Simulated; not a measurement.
# CaIrO3: parallel and opposed starts, part 2 of 2

Aim: find out whether CaIrO3 carries moments, and which collinear order costs least.

Plane-wave spin-polarised DFT; first run at PBE with U = 2 eV on Ir d; each input names its own settings.

So far, largest site moment (μB): step 2 (order 1, typed as ferro ++) 0.423; step 4 (order 3, typed as antiferro q=(1/2,1/2,0) +−−+) 0.367; step 5 (run 4 (antiferro q=(0,1/2,0) +−−+)) 0.395; step 6 (order 5, typed as antiferro q=(0,0,1/2) +−+−) 0.385; step 7 (run 6 (antiferro +−)) 0.368.

## Step 8: Run 7 (antiferro q=(1/2,1/2,0) +−−+)

An open shell under U can end in several orbital states, so this order is run again from the occupation matrices of the lowest run so far.

Input file input.yaml:

```yaml
crystal:
  lattice:
    - [3.1466, -9.869, 0.0]
    - [3.1466, 0.0, 0.0]
    - [0.0, 0.0, 7.3019]
  atoms:
    - { symbol: Ca, position: [0.7498, 0.7502, 0.25] }
    - { symbol: Ca, position: [0.2498, 0.7502, 0.25] }
    - { symbol: Ca, position: [0.2502, 0.2498, 0.75] }
    - { symbol: Ca, position: [0.7502, 0.2498, 0.75] }
    - { symbol: Ir, position: [0.0, 0.0, 0.0], spin: 1.0 }
    - { symbol: Ir, position: [0.5, 0.0, 0.0], spin: -1.0 }
    - { symbol: Ir, position: [0.0, 0.0, 0.5], spin: -1.0 }
    - { symbol: Ir, position: [0.5, 0.0, 0.5], spin: 1.0 }
    - { symbol: O, position: [0.4244, 0.0756, 0.25] }
    - { symbol: O, position: [0.9244, 0.0756, 0.25] }
    - { symbol: O, position: [0.5756, 0.9244, 0.75] }
    - { symbol: O, position: [0.0756, 0.9244, 0.75] }
    - { symbol: O, position: [0.1276, 0.3724, 0.4495] }
    - { symbol: O, position: [0.6276, 0.3724, 0.4495] }
    - { symbol: O, position: [0.8724, 0.6276, 0.9495] }
    - { symbol: O, position: [0.3724, 0.6276, 0.9495] }
    - { symbol: O, position: [0.8724, 0.6276, 0.5505] }
    - { symbol: O, position: [0.3724, 0.6276, 0.5505] }
    - { symbol: O, position: [0.1276, 0.3724, 0.0505] }
    - { symbol: O, position: [0.6276, 0.3724, 0.0505] }
magnetization:
  spin_polarized: true
kpoints:
  mp_grid: { grid: [4, 8, 4] }
hamiltonian:
  xc: pbe
  hubbard:
    occupation_matrices:
      a2_more:
        matrix:
          - [0.6182, 0.0001, 0.2245, 0.0654, 0.0]
          - [0.0001, 0.9131, 0.0001, 0.0, -0.1409]
          - [0.2245, 0.0001, 0.8417, -0.037, 0.0002]
          - [0.0654, 0.0, -0.037, 0.9713, -0.0001]
          - [0.0, -0.1409, 0.0002, -0.0001, 0.4852]
      a2_less:
        matrix:
          - [0.6039, -0.0003, 0.2312, 0.0633, 0.0001]
          - [-0.0003, 0.4488, -0.0003, -0.0004, -0.0005]
          - [0.2312, -0.0003, 0.8354, -0.0351, -0.0001]
          - [0.0633, -0.0004, -0.0351, 0.9679, 0.0002]
          - [0.0001, -0.0005, -0.0001, 0.0002, 0.4229]
      a3_more:
        matrix:
          - [0.6182, -0.0001, -0.2245, 0.0654, 0.0]
          - [-0.0001, 0.9131, 0.0001, 0.0, 0.1409]
          - [-0.2245, 0.0001, 0.8417, 0.037, -0.0002]
          - [0.0654, 0.0, 0.037, 0.9713, -0.0001]
          - [0.0, 0.1409, -0.0002, -0.0001, 0.4852]
      a3_less:
        matrix:
          - [0.6039, 0.0003, -0.2312, 0.0633, 0.0001]
          - [0.0003, 0.4488, -0.0003, 0.0004, 0.0005]
          - [-0.2312, -0.0003, 0.8354, 0.0351, 0.0001]
          - [0.0633, 0.0004, 0.0351, 0.9679, 0.0002]
          - [0.0001, 0.0005, 0.0001, 0.0002, 0.4229]
    sites:
      - { site: 4, l: d, u_eff: 2.0, starting_ns: [{ spin: up, occupation_matrix: a2_more }, { spin: down, occupation_matrix: a2_less }] }
      - { site: 5, l: d, u_eff: 2.0, starting_ns: [{ spin: up, occupation_matrix: a2_less }, { spin: down, occupation_matrix: a2_more }] }
      - { site: 6, l: d, u_eff: 2.0, starting_ns: [{ spin: up, occupation_matrix: a3_less }, { spin: down, occupation_matrix: a3_more }] }
      - { site: 7, l: d, u_eff: 2.0, starting_ns: [{ spin: up, occupation_matrix: a3_more }, { spin: down, occupation_matrix: a3_less }] }
scf:
  occupations: { method: fermi_dirac, width: 0.02 }
  lower_state_search: "off"
checkpoint:
  write: ground.run
  compress: false
  write_wavefunctions: false
  write_every: 100000
```

On the command line:

```console
$ dft run input.yaml --threads 8 --pin off --max-ram 15360MiB --backend cpu --events-out ev --progress --plain --runs-dir out
```

Run time: 15 s. Hardware: 8 threads of Intel Xeon 6975P-C (Granite Rapids), shared host; peak memory 2.8 GiB.

The run ends antiferromagnetic, with moments up to 0.367 μB, 1.10 meV an atom below the first run in free energy.

It ends on the same state as the earlier run of this order.

## Step 9: Run 8 (ferro ++)

The same order again, its shells started from the orbital state of the lowest run.

Input file input.yaml:

```yaml
crystal:
  lattice:
    - [1.5733, -4.9345, 0.0]
    - [1.5733, 4.9345, 0.0]
    - [0.0, 0.0, 7.3019]
  atoms:
    - { symbol: Ca, position: [0.2498, 0.7502, 0.25] }
    - { symbol: Ca, position: [0.7502, 0.2498, 0.75] }
    - { symbol: Ir, position: [0.0, 0.0, 0.0], spin: 1.0 }
    - { symbol: Ir, position: [0.0, 0.0, 0.5], spin: 1.0 }
    - { symbol: O, position: [0.9244, 0.0756, 0.25] }
    - { symbol: O, position: [0.0756, 0.9244, 0.75] }
    - { symbol: O, position: [0.6276, 0.3724, 0.4495] }
    - { symbol: O, position: [0.3724, 0.6276, 0.9495] }
    - { symbol: O, position: [0.3724, 0.6276, 0.5505] }
    - { symbol: O, position: [0.6276, 0.3724, 0.0505] }
magnetization:
  spin_polarized: true
kpoints:
  mp_grid: { grid: [8, 8, 4] }
hamiltonian:
  xc: pbe
  hubbard:
    occupation_matrices:
      a2_more:
        matrix:
          - [0.6182, 0.0001, 0.2245, 0.0654, 0.0]
          - [0.0001, 0.9131, 0.0001, 0.0, -0.1409]
          - [0.2245, 0.0001, 0.8417, -0.037, 0.0002]
          - [0.0654, 0.0, -0.037, 0.9713, -0.0001]
          - [0.0, -0.1409, 0.0002, -0.0001, 0.4852]
      a2_less:
        matrix:
          - [0.6039, -0.0003, 0.2312, 0.0633, 0.0001]
          - [-0.0003, 0.4488, -0.0003, -0.0004, -0.0005]
          - [0.2312, -0.0003, 0.8354, -0.0351, -0.0001]
          - [0.0633, -0.0004, -0.0351, 0.9679, 0.0002]
          - [0.0001, -0.0005, -0.0001, 0.0002, 0.4229]
      a3_more:
        matrix:
          - [0.6182, -0.0001, -0.2245, 0.0654, 0.0]
          - [-0.0001, 0.9131, 0.0001, 0.0, 0.1409]
          - [-0.2245, 0.0001, 0.8417, 0.037, -0.0002]
          - [0.0654, 0.0, 0.037, 0.9713, -0.0001]
          - [0.0, 0.1409, -0.0002, -0.0001, 0.4852]
      a3_less:
        matrix:
          - [0.6039, 0.0003, -0.2312, 0.0633, 0.0001]
          - [0.0003, 0.4488, -0.0003, 0.0004, 0.0005]
          - [-0.2312, -0.0003, 0.8354, 0.0351, 0.0001]
          - [0.0633, 0.0004, 0.0351, 0.9679, 0.0002]
          - [0.0001, 0.0005, 0.0001, 0.0002, 0.4229]
    sites:
      - { site: 2, l: d, u_eff: 2.0, starting_ns: [{ spin: up, occupation_matrix: a2_more }, { spin: down, occupation_matrix: a2_less }] }
      - { site: 3, l: d, u_eff: 2.0, starting_ns: [{ spin: up, occupation_matrix: a3_more }, { spin: down, occupation_matrix: a3_less }] }
scf:
  occupations: { method: fermi_dirac, width: 0.02 }
  lower_state_search: "off"
checkpoint:
  write: ground.run
  compress: false
  write_wavefunctions: false
  write_every: 100000
```

It took 9.8 s on 8 threads; peak memory 1.4 GiB.

The run ends ferromagnetic, with moments up to 0.423 μB.

It ends on the same state as the earlier run of this order.

## Step 10: Energies of the orders

Lowest of the starts tried; no proof of the ground state. Ranking, by row:

```
                 typed order        final state  order kept  energy over the lowest (meV an atom)  energy (meV a magnetic atom)  largest moment (μB)  net moment (μB a cell)  atoms
  antiferro q=(0,1/2,0) +--+  antiferromagnetic         yes                                     0                             0                0.395                       0     20
  antiferro q=(0,0,1/2) +-+-  antiferromagnetic         yes                                 2.099                         10.49                0.385                       0     20
                antiferro +-  antiferromagnetic         yes                                 2.595                         12.98                0.368                       0     10
antiferro q=(1/2,1/2,0) +--+  antiferromagnetic         yes                                 2.694                         13.47                0.367                       0     20
                    ferro ++      ferromagnetic         yes                                  3.79                         18.95                0.423                   1.999     10
```

## Step 11: Against a Heisenberg model

Couplings from a run on the lowest state (constrained moments), the nearest shells, then any above a tenth of the largest J:

```csv
pair,distance (Å),mean J (meV),range within the shell (meV)
Ir–Ir,3.15,-3.06,0
Ir–Ir,3.65,-9.47,0
Ir–Ir,4.82,0.364,0
Ir–Ir,5.18,0.0121,0.011
Ir–Ir,6.29,-0.587,0
Ir–Ir,6.34,-0.00296,0.0055
Ir–Ir,6.83,0.0350,0.022
Ir–Ir,7.28,-0.115,0
Ir–Ir,7.30,-1.22,0
```

With E = −Σ J e·e over ordered pairs, summed pair by pair out to 10.95 Å, the orders cost (meV a magnetic atom):

```
                 typed order  self-consistent  from the couplings
  antiferro q=(0,1/2,0) +--+              0.0                 0.0
  antiferro q=(0,0,1/2) +-+-             10.5                29.2
                antiferro +-             13.0                17.5
antiferro q=(1/2,1/2,0) +--+             13.5                17.9
                    ferro ++             19.0                53.6
```

## Step 12: Results

```json
{"lowest state found": "antiferromagnetic (typed antiferro q=(0,1/2,0) +−−+)", "largest site moment in that state": "0.395 μB", "net moment a cell in that state": "0 μB", "next state": "antiferromagnetic, 10.5 meV a magnetic atom higher"}
```

**Reading.** Of the runs that finished, the antiferromagnetic state from the start «antiferro q=(0,1/2,0) +−−+» lies lowest, with moments up to 0.395 μB, 10 meV a magnetic atom below the next, another antiferromagnetic state. The couplings rank the orders otherwise than the self-consistent runs; why was not tested.

To bear in mind: Only free energies at a smearing of 0.02 eV are compared; with states at the Fermi level the differences shift at zero width. Only 5 distinct end states were reached, which is no proof of the ground state: further patterns and wavevectors are not in the ranking. The cell is a database entry; whether it is the phase that this substance takes at low temperature was not checked, so the results belong to this structure alone. The self-consistent state leaves out spin–orbit coupling, though moments sit on 4d or 5d atoms. The program's own search for lower states was off in the run that this rests on.

[Logs and program files are shortened in this print: banners, set-up blocks, solver, clock and traceback lines can be left out without a mark of their own.]

[Logs are printed without paths, hosts, clocks, repeated set-up lines and the standing remarks that a program may print on its own settings, such as how far it seeks lower states.]

[Hosts, paths, dates, database ids (printed as entryN), source tags and the programs' standing remarks are cut or masked in the printed files.]

[Where a cell is said to come from a database of computed structures, the database is the Materials Project.]
